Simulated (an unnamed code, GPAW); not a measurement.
## HgIBr (model structure): what the settings do to the optical spectrum

How far do the settings move the optical read-outs of HgIBr (model structure)? The structure is a model built here, which may or may not match a known phase. The cell is first relaxed with the unnamed code.

Calculated with GPAW 26.7.0; DFT, PBE, plane-wave PAW (GPAW data sets), scalar-relativistic, RPA, optical limit.

### 1. Set-up

The cell holds 3 atoms: 1 Hg, 1 I and 1 Br. Cell: a = 4.063 Å, b = 4.063 Å, c = 30.143 Å, α = 90.0°, β = 90.0°, γ = 60.0°. All Cd replaced by Hg in a single layer of CdIBr. Vacuum lies along c. The height across the vacuum is the one that the program set for its solve, not the one typed.

### 2. Relaxation

The structure was built or cut out here, so it is relaxed before any spectrum is computed.

This step: DFT, PBE, plane-wave PAW, default files, scalar-relativistic, relaxation (unnamed code).

input.yaml reads:

```yaml
crystal:
  lattice:
    - [4.0632529892, 2.9e-09, 0.0]
    - [2.0316264921, 3.5188803121, 0.0]
    - [0.0, 0.0, 19.25888555]
  atoms:
    - { symbol: Hg, position: [0.6666666667, 0.6666666667, 0.49405266] }
    - { symbol: I, position: [0.3333333333, 0.3333333333, 0.58233993] }
    - { symbol: Br, position: [0.0, 0.0, 0.41766007] }
  periodic: [true, true, false]
kpoints:
  mp_grid: { grid: [6, 6, 1] }
scf:
  occupations: { method: fermi_dirac, width: 0.05 }
hamiltonian:
  xc: pbe
output:
  forces: true
  stress: true
relax:
  f_tol: 0.02
  max_steps: 50
  cell: {}
```

On the command line:

```bash
$ dft run input.yaml --threads 1 --pin off --max-ram 4096MiB --backend cpu --events-out ev --progress --plain --runs-dir out
```

Numbers of over 12 decimals in the logs are rounded to 6 here.

Output:

```text
[...]
F+E_penalty+E_count = -24110.50162346 eV   max|allowed force component| = 3.903e-3 eV/Å   (the final SCF, on the basis selected at the relaxed cell)
  cell:  # Å, volume = 476.1703 Å³
    - [4.270924, 3.0412551538980485e-9, 0]
    - [2.135462, 3.698729, 0]
    - [0, 0, 30.143101]
  atoms:
    - { symbol: Hg, position: [0.666667, 0.666667, 0.315736] }
    - { symbol: I, position: [0.333333, 0.333333, 0.374243] }
    - { symbol: Br, position: [-1.857304987638397e-18, 0, 0.264594] }
[key lines of the parts left out:]
SCF converged after 10 iterations
Free energy (F): -24110.501623 eV
Fermi energy:    -5.593703 eV
P = ½ c Tr σ = -0.0027 N/m
```

Run time: 49 s. Hardware: 1 thread of Arm Neoverse V1, shared host; peak memory 0.55 GiB.

With the open boundary the program solves in a cell lengthened to 30.1 Å along the normal; volumes below are of that cell.

Step by step:

```
step  energy less that of the first step (eV)  largest force component (eV/Å)  volume (Å³)
   1                                   0.0000                          0.9790       430.99
   2                                  -0.1794                          0.2393       442.49
   3                                  -0.1960                          0.0424       444.75
   4                                  -0.2220                          0.0334       459.58
   5                                  -0.2313                          0.0144       474.58
   6                                  -0.2314                          0.0041       476.17
  7*                                  -0.2325                          0.0039       476.17
```

Relaxation steps marked * repeat the geometry before them on a plane-wave basis chosen anew for their cell, so energy and pressure can jump there.

Forces are held to the 6 operations that the run works with; a distortion that breaks them can't arise in this run.

```
cell as run  before  after  change
      a (Å)   4.063  4.271  +5.1 %
      b (Å)   4.063  4.271  +5.1 %
```

The atoms that moved most (Å, along periodic axes as changes of fractional coordinates times the final cell, across vacuum about the mean position):

```
atom     dx     dy      dz  length
 Br3  0.000  0.000  -0.068   0.068
  I2  0.000  0.000   0.066   0.066
```

The relaxed structure:

```
Hg I Br
1.0
     4.27092    0.00000    0.00000
     2.13546    3.69873    0.00000
     0.00000    0.00000   30.14310
Hg I Br
1 1 1
Direct
  0.66667 0.66667 0.31574
  0.33333 0.33333 0.37424
  0.00000 0.00000 0.26459
```

The relaxation ends with a largest force component of 0.0039 eV/Å.

### 3. Ground state

First the ground state: is it a metal or has it a gap?

This step: DFT, PBE, plane-wave PAW (GPAW data sets), scalar-relativistic, ground state (GPAW 26.7.0).

The cell differs from the one that the last finished run ended in (c 30.143 → 19.259 Å).

gs.py reads:

```python
from ase import Atoms
from ase.dft.bandgap import bandgap
from gpaw import GPAW, PW, FermiDirac

atoms = Atoms(['Hg', 'I', 'Br'],
              cell=[[4.270924153411, 0.000000003001, 0.000000000000],
                    [2.135462074106, 3.698728815991, 0.000000000000],
                    [0.000000000000, 0.000000000000, 19.258885550000]],
              scaled_positions=[[0.666666666667, 0.666666666667, 0.494236715600],
                                [0.333333333333, 0.333333333333, 0.585808098600],
                                [1.000000000000, 0.000000000000, 0.414191901400]],
              pbc=[True, True, False])
atoms.calc = GPAW(mode=PW(500), xc='PBE', kpts={'size': (6, 6, 1), 'gamma': True},
                  occupations=FermiDirac(0.05), maxiter=150, txt='gs.txt')
print('energy (eV)', atoms.get_potential_energy())
print('Fermi level (eV)', atoms.calc.get_fermi_level())
print('valence electrons', atoms.calc.get_number_of_electrons())
print('gap (eV)', bandgap(atoms.calc, output=None)[0])
print('direct gap (eV)', bandgap(atoms.calc, direct=True, output=None)[0])
atoms.calc.write('gs.gpw')
```

On the command line:

```bash
$ OMP_NUM_THREADS=1 python gs.py
```

Output:

```text
__  _  _
 | _ |_)|_||  |
 |__||  | ||/\| - 26.7.0

Versions:
  Python: 3.12.14
  ASE:    3.29.0
  Numpy:  2.5.5
  Scipy:  1.18.1
  Libxc:  7.0.0

Input parameters:
  mode=PW(ecut=500.0),
  kpts=MonkhorstPack(size=(6, 6, 1), gamma=True),
  maxiter=150,
  occupations=Occupations(name='fermi-dirac', width=0.05, fixmagmom=False),
  xc=XC(name='PBE')

Diagonalizing LCAO Hamiltonian
Converting LCAO to pw mode

        I

[...]
|          9 |        -9.145 |     2.000 |
[...]
|         18 |         2.393 |     0.000 |
|         19 |         2.696 |     0.000 |

Gap: 1.738 eV
Transition (v -> c):
  (s=0, k=0, n=15, [0.00, 0.00, 0.00]) -> (s=0, k=0, n=16, [0.00, 0.00, 0.00])
No difference between direct/indirect transitions
vacuum-level: 2.925  # V

--- standard output ---
energy (eV) -5.087976
Fermi level (eV) -2.632087
valence electrons 32.0
gap (eV) 1.737692
direct gap (eV) 1.737692
[key lines of the parts left out:]
Converged in 17 steps
Free energy:      -5.087976
dipole moment: (-25.771822, -14.879368, 0.057057)  # |e|*Ang
```

This step gave:

```
energy                 : -5.088 eV
Fermi energy           : -2.632 eV
gap on the k-mesh      : 1.738 eV
direct gap on the mesh : 1.738 eV
electrons              : 32
```

There is a gap, 1.74 eV on this mesh (points off the mesh can give less), so no carriers' term is needed.

### 4. Bands for the response

The response needs many more empty bands than the density does.

This step: DFT, PBE, plane-wave PAW (GPAW data sets), scalar-relativistic, bands at fixed density (GPAW 26.7.0).

nscf.py reads:

```python
from ase.dft.bandgap import bandgap
from gpaw import GPAW, FermiDirac

calc = GPAW('gs.gpw').fixed_density(kpts={'size': (18, 18, 1), 'gamma': True}, nbands=67, convergence={'bands': 61},
                                    occupations=FermiDirac(0.001), txt='nscf.txt')
print('gap (eV)', bandgap(calc, output=None)[0])
print('direct gap (eV)', bandgap(calc, direct=True, output=None)[0])
print('top band over the Fermi level (eV)', min(calc.get_eigenvalues(kpt=k)[60] for k in range(len(calc.get_ibz_k_points()))) - calc.get_fermi_level())
calc.write('full.gpw', mode='all')
```

On the command line:

```bash
$ OMP_NUM_THREADS=1 python nscf.py
```

Output:

```text
Diagonalizing LCAO Hamiltonian
Converting LCAO to pw mode
convergence criteria:
- Maximum integral of absolute [eigenst]ate change: 4e-08 eV^2 / valence electron
maximum number of iterations: 150

SCF iterations
|iter     |      energy | eigst |  dens |
|iter:   1||             | +3.57 |       |
|iter:   2||             | +2.14 |       |
|iter:   3||             | +1.14 |       |
[...]
|iter:  15||             | -6.95 |       |
|iter:  16||             | -7.34 |       |
|iter:  17||             | -7.64c|       |
SCF steps: 17
  __  _  _
 | _ |_)|_||  |
 |__||  | ||/\| - 26.7.0

Versions:
  Python: 3.12.14
  ASE:    3.29.0
  Numpy:  2.5.5
  Scipy:  1.18.1
  Libxc:  7.0.0

Input parameters:
  mode=PW(ecut=500.0),
  convergence={'bands': 61},
  gpts=array([ 24,  24, 100]),
  kpts=MonkhorstPack(size=(18, 18, 1), gamma=True),
  maxiter=150,
  nbands=67,
  occupations=Occupations(name='fermi-dirac', width=0.001, fixmagmom=False),
  parallel={},
  xc=XC(name='PBE')

--- standard output ---
gap (eV) 1.737692
direct gap (eV) 1.737692
top band over the Fermi level (eV) 17.422386
```

### 5. Dielectric function, RPA

Local fields let the induced charge screen the field inside the cell, which as a rule lowers ε, most along directions where the density is uneven.

This step: DFT, PBE, plane-wave PAW (GPAW data sets), scalar-relativistic, RPA, optical limit (GPAW 26.7.0).

df.py reads:

```python
from gpaw.response.df import DielectricFunction

df = DielectricFunction('full.gpw', frequencies={'type': 'nonlinear', 'domega0': 0.03, 'omega2': 8},
                        ecut=50,
                        eta=0.2,
                        nbands=61,
                        truncation='2D',
                        txt='df.txt')
for direction in ['x', 'z']:
    df.get_polarizability(xc='RPA', direction=direction, filename=f'df_{direction}.csv')
```

On the command line:

```bash
$ OMP_NUM_THREADS=1 python df.py
```

Output:

```text
Using integrator: PointIntegrator
NonLinearFrequencyDescriptor(from 0.000 to 82.780 eV, 523 points)
Nonperiodic BCs:  [False False  True]
Using integrator: PointIntegrator
NonLinearFrequencyDescriptor(from 0.000 to 82.780 eV, 523 points)
Nonperiodic BCs:  [False False  True]

Calculating chi0 body with:
    Ground state adapter containing:
    Number of spins: 1
    Number of kpoints: 324
    Number of irreducible kpoints: 37
    Number of completely occupied states: 16
    Number of partially occupied states: 16

    Linear response parametrization:
    q_c: [0.0, 0.0, 0.0]
[...]
Calculating chi0 optical extensions with:
    Ground state adapter containing:
    Number of spins: 1
    Number of kpoints: 324
    Number of irreducible kpoints: 37
    Number of completely occupied states: 16
    Number of partially occupied states: 16

    Linear response parametrization:
    Number of frequency points: 523
    Planewave cutoff: 50.0
    Number of bands: 61
    Number of planewaves: 257
    Broadening (eta): 0.2
Integrating chi0 head and wings.

Symmetries of q_c:
    Direct symmetries (Uq -> q): 6
    Indirect symmetries (TUq -> q): 6
In total 12 allowed symmetries.

37 groups of equivalent kpoints. 88.580247% reduction.

Integral kind: spectral function wings
```

This step gave:

- static polarisability along x: 2.436 Å
- strongest absorbance peak: 5.537 eV
- peak absorbance: 9.508 %

Values under the direct gap are tails of Lorentzian lines. Table of absorbance of the free sheet, E ∥ x by photon energy; read off at these points:

photon energy (eV), absorbance of the free sheet, E ∥ x (%) and a bar:
```
    0.000       0.00 
    0.250       0.00 
    0.500       0.01 
    0.750       0.02 
    1.000       0.05 
    1.250       0.09 
    1.500       0.19 #
    1.750       0.43 #
    2.000       0.83 ###
    2.250       1.34 ####
    2.500       1.92 ######
    2.750       2.74 #########
    3.000       3.32 ###########
    3.250       4.35 ##############
    3.500       7.41 ########################
    3.636       8.46 ###########################
    3.750       8.20 ##########################
    4.000       7.08 #######################
    4.250       6.46 #####################
    4.500       6.76 ######################
    4.700       7.47 ########################
    4.750       7.24 #######################
    5.000       5.44 #################
    5.250       6.85 ######################
    5.500       9.42 ##############################
    5.750       8.11 ##########################
    6.000       7.31 #######################
    6.250       6.49 #####################
    6.500       6.93 ######################
    6.750       7.24 #######################
    7.000       7.84 #########################
    7.250       8.41 ###########################
    7.500       8.29 ##########################
    7.670       8.47 ###########################
    7.750       8.40 ###########################
    8.000       7.84 #########################
    8.250       6.60 #####################
    8.500       5.71 ##################
    8.750       5.31 #################
    9.000       5.88 ###################
    9.250       7.05 ######################
    9.416       7.32 #######################
    9.500       7.23 #######################
    9.750       6.48 #####################
   10.000       6.19 ####################
   10.250       5.87 ###################
   10.500       5.59 ##################
   10.750       5.69 ##################
   11.000       6.18 ####################
   11.250       5.78 ##################
   11.500       5.38 #################
   11.750       5.00 ################
   12.000       4.71 ###############
   12.250       4.74 ###############
   12.500       4.83 ###############
   12.750       5.05 ################
   13.000       5.06 ################
   13.250       5.05 ################
   13.500       4.97 ################
   13.750       4.89 ################
   14.000       4.91 ################
   14.250       4.71 ###############
   14.500       4.40 ##############
   14.750       4.08 #############
```

The most distinct maxima of the absorbance of the free sheet, E ∥ x lie at 3.64, 5.51, 7.67 and 9.42 eV, the highest at 5.51 eV. 

### 6. Broadening, 0.3 eV

The broadening is typed; it stands in for lifetimes and for the finite mesh, and it sets peak heights.

df.py: that of step 5 with these lines changed.

```diff
@@ -4,3 +4,3 @@
                         ecut=50,
-                        eta=0.2,
+                        eta=0.3,
                         nbands=61,
@@ -8,3 +8,3 @@
                         txt='df.txt')
-for direction in ['x', 'z']:
+for direction in ['x']:
     df.get_polarizability(xc='RPA', direction=direction, filename=f'df_{direction}.csv')
```

On the command line:

```bash
$ OMP_NUM_THREADS=1 python df.py
```

Output:

```text
Using integrator: PointIntegrator
NonLinearFrequencyDescriptor(from 0.000 to 82.780 eV, 523 points)
Nonperiodic BCs:  [False False  True]
Using integrator: PointIntegrator
NonLinearFrequencyDescriptor(from 0.000 to 82.780 eV, 523 points)
Nonperiodic BCs:  [False False  True]

Calculating chi0 body with:
    Ground state adapter containing:
    Number of spins: 1
    Number of kpoints: 324
    Number of irreducible kpoints: 37
    Number of completely occupied states: 16
    Number of partially occupied states: 16

    Linear response parametrization:
    q_c: [0.0, 0.0, 0.0]
[...]
Calculating chi0 optical extensions with:
    Ground state adapter containing:
    Number of spins: 1
    Number of kpoints: 324
    Number of irreducible kpoints: 37
    Number of completely occupied states: 16
    Number of partially occupied states: 16

    Linear response parametrization:
    Number of frequency points: 523
    Planewave cutoff: 50.0
    Number of bands: 61
    Number of planewaves: 257
    Broadening (eta): 0.3
Integrating chi0 head and wings.

Symmetries of q_c:
    Direct symmetries (Uq -> q): 6
    Indirect symmetries (TUq -> q): 6
In total 12 allowed symmetries.

37 groups of equivalent kpoints. 88.580247% reduction.

Integral kind: spectral function wings
```

This step gave:

```
static polarisability along x : 2.429 Å
strongest absorbance peak     : 5.556 eV
peak absorbance               : 8.463 %
```

The absorbance of the free sheet has structure finer than the step of the table below, so its rows give means over 0.5 eV, whole bins alone (the curve runs from 0 to 15.0 eV). Peaks (eV: height): base run 3.64: 8.46, 5.51: 9.49, 7.67: 8.47, 9.42: 7.32; broadening, 0.3 eV 3.72: 7.39, 5.56: 8.46, 7.61: 8.13, 9.42: 6.96.

The runs together. The absorbance of the free sheet by photon energy; means over each step:

```
photon energy (eV)  base run (%)  broadening, 0.3 eV (%)
               0.5        0.0112                  0.0166
               1.0        0.0525                  0.0767
               1.5         0.213                   0.275
               2.0         0.850                   0.890
               2.5          1.97                    1.97
               3.0          3.39                    3.43
               3.5          6.96                    6.30
               4.0          7.19                    6.90
               4.5          6.86                    6.66
               5.0          6.01                    6.33
               5.5          8.66                    8.02
               6.0          7.25                    7.27
               6.5          6.88                    6.95
               7.0          7.85                    7.69
               7.5          8.35                    8.09
               8.0          7.69                    7.49
               8.5          5.77                    6.03
               9.0          5.99                    6.11
               9.5          7.07                    6.81
              10.0          6.17                    6.18
              10.5          5.65                    5.75
              11.0          6.01                    5.88
              11.5          5.38                    5.40
              12.0          4.77                    4.89
              12.5          4.86                    4.90
              13.0          5.05                    5.03
              13.5          4.98                    4.95
              14.0          4.87                    4.81
              14.5          4.40                    4.40
```

The static polarisability goes from 2.44 to 2.43 Å and the strongest peak goes from 5.54 to 5.56 eV.

(Continued in part 2 of 2.)

[Machine, clock and banner lines and Python warnings are left out of the logs.]

[Logs are printed without paths, hosts, clocks, repeated set-up lines and the standing remarks that a program may print on its own settings, such as how far it seeks lower states.]

[Hosts, paths, dates, database ids (printed as entryN), source tags and the programs' standing remarks are cut or masked in the printed files.]
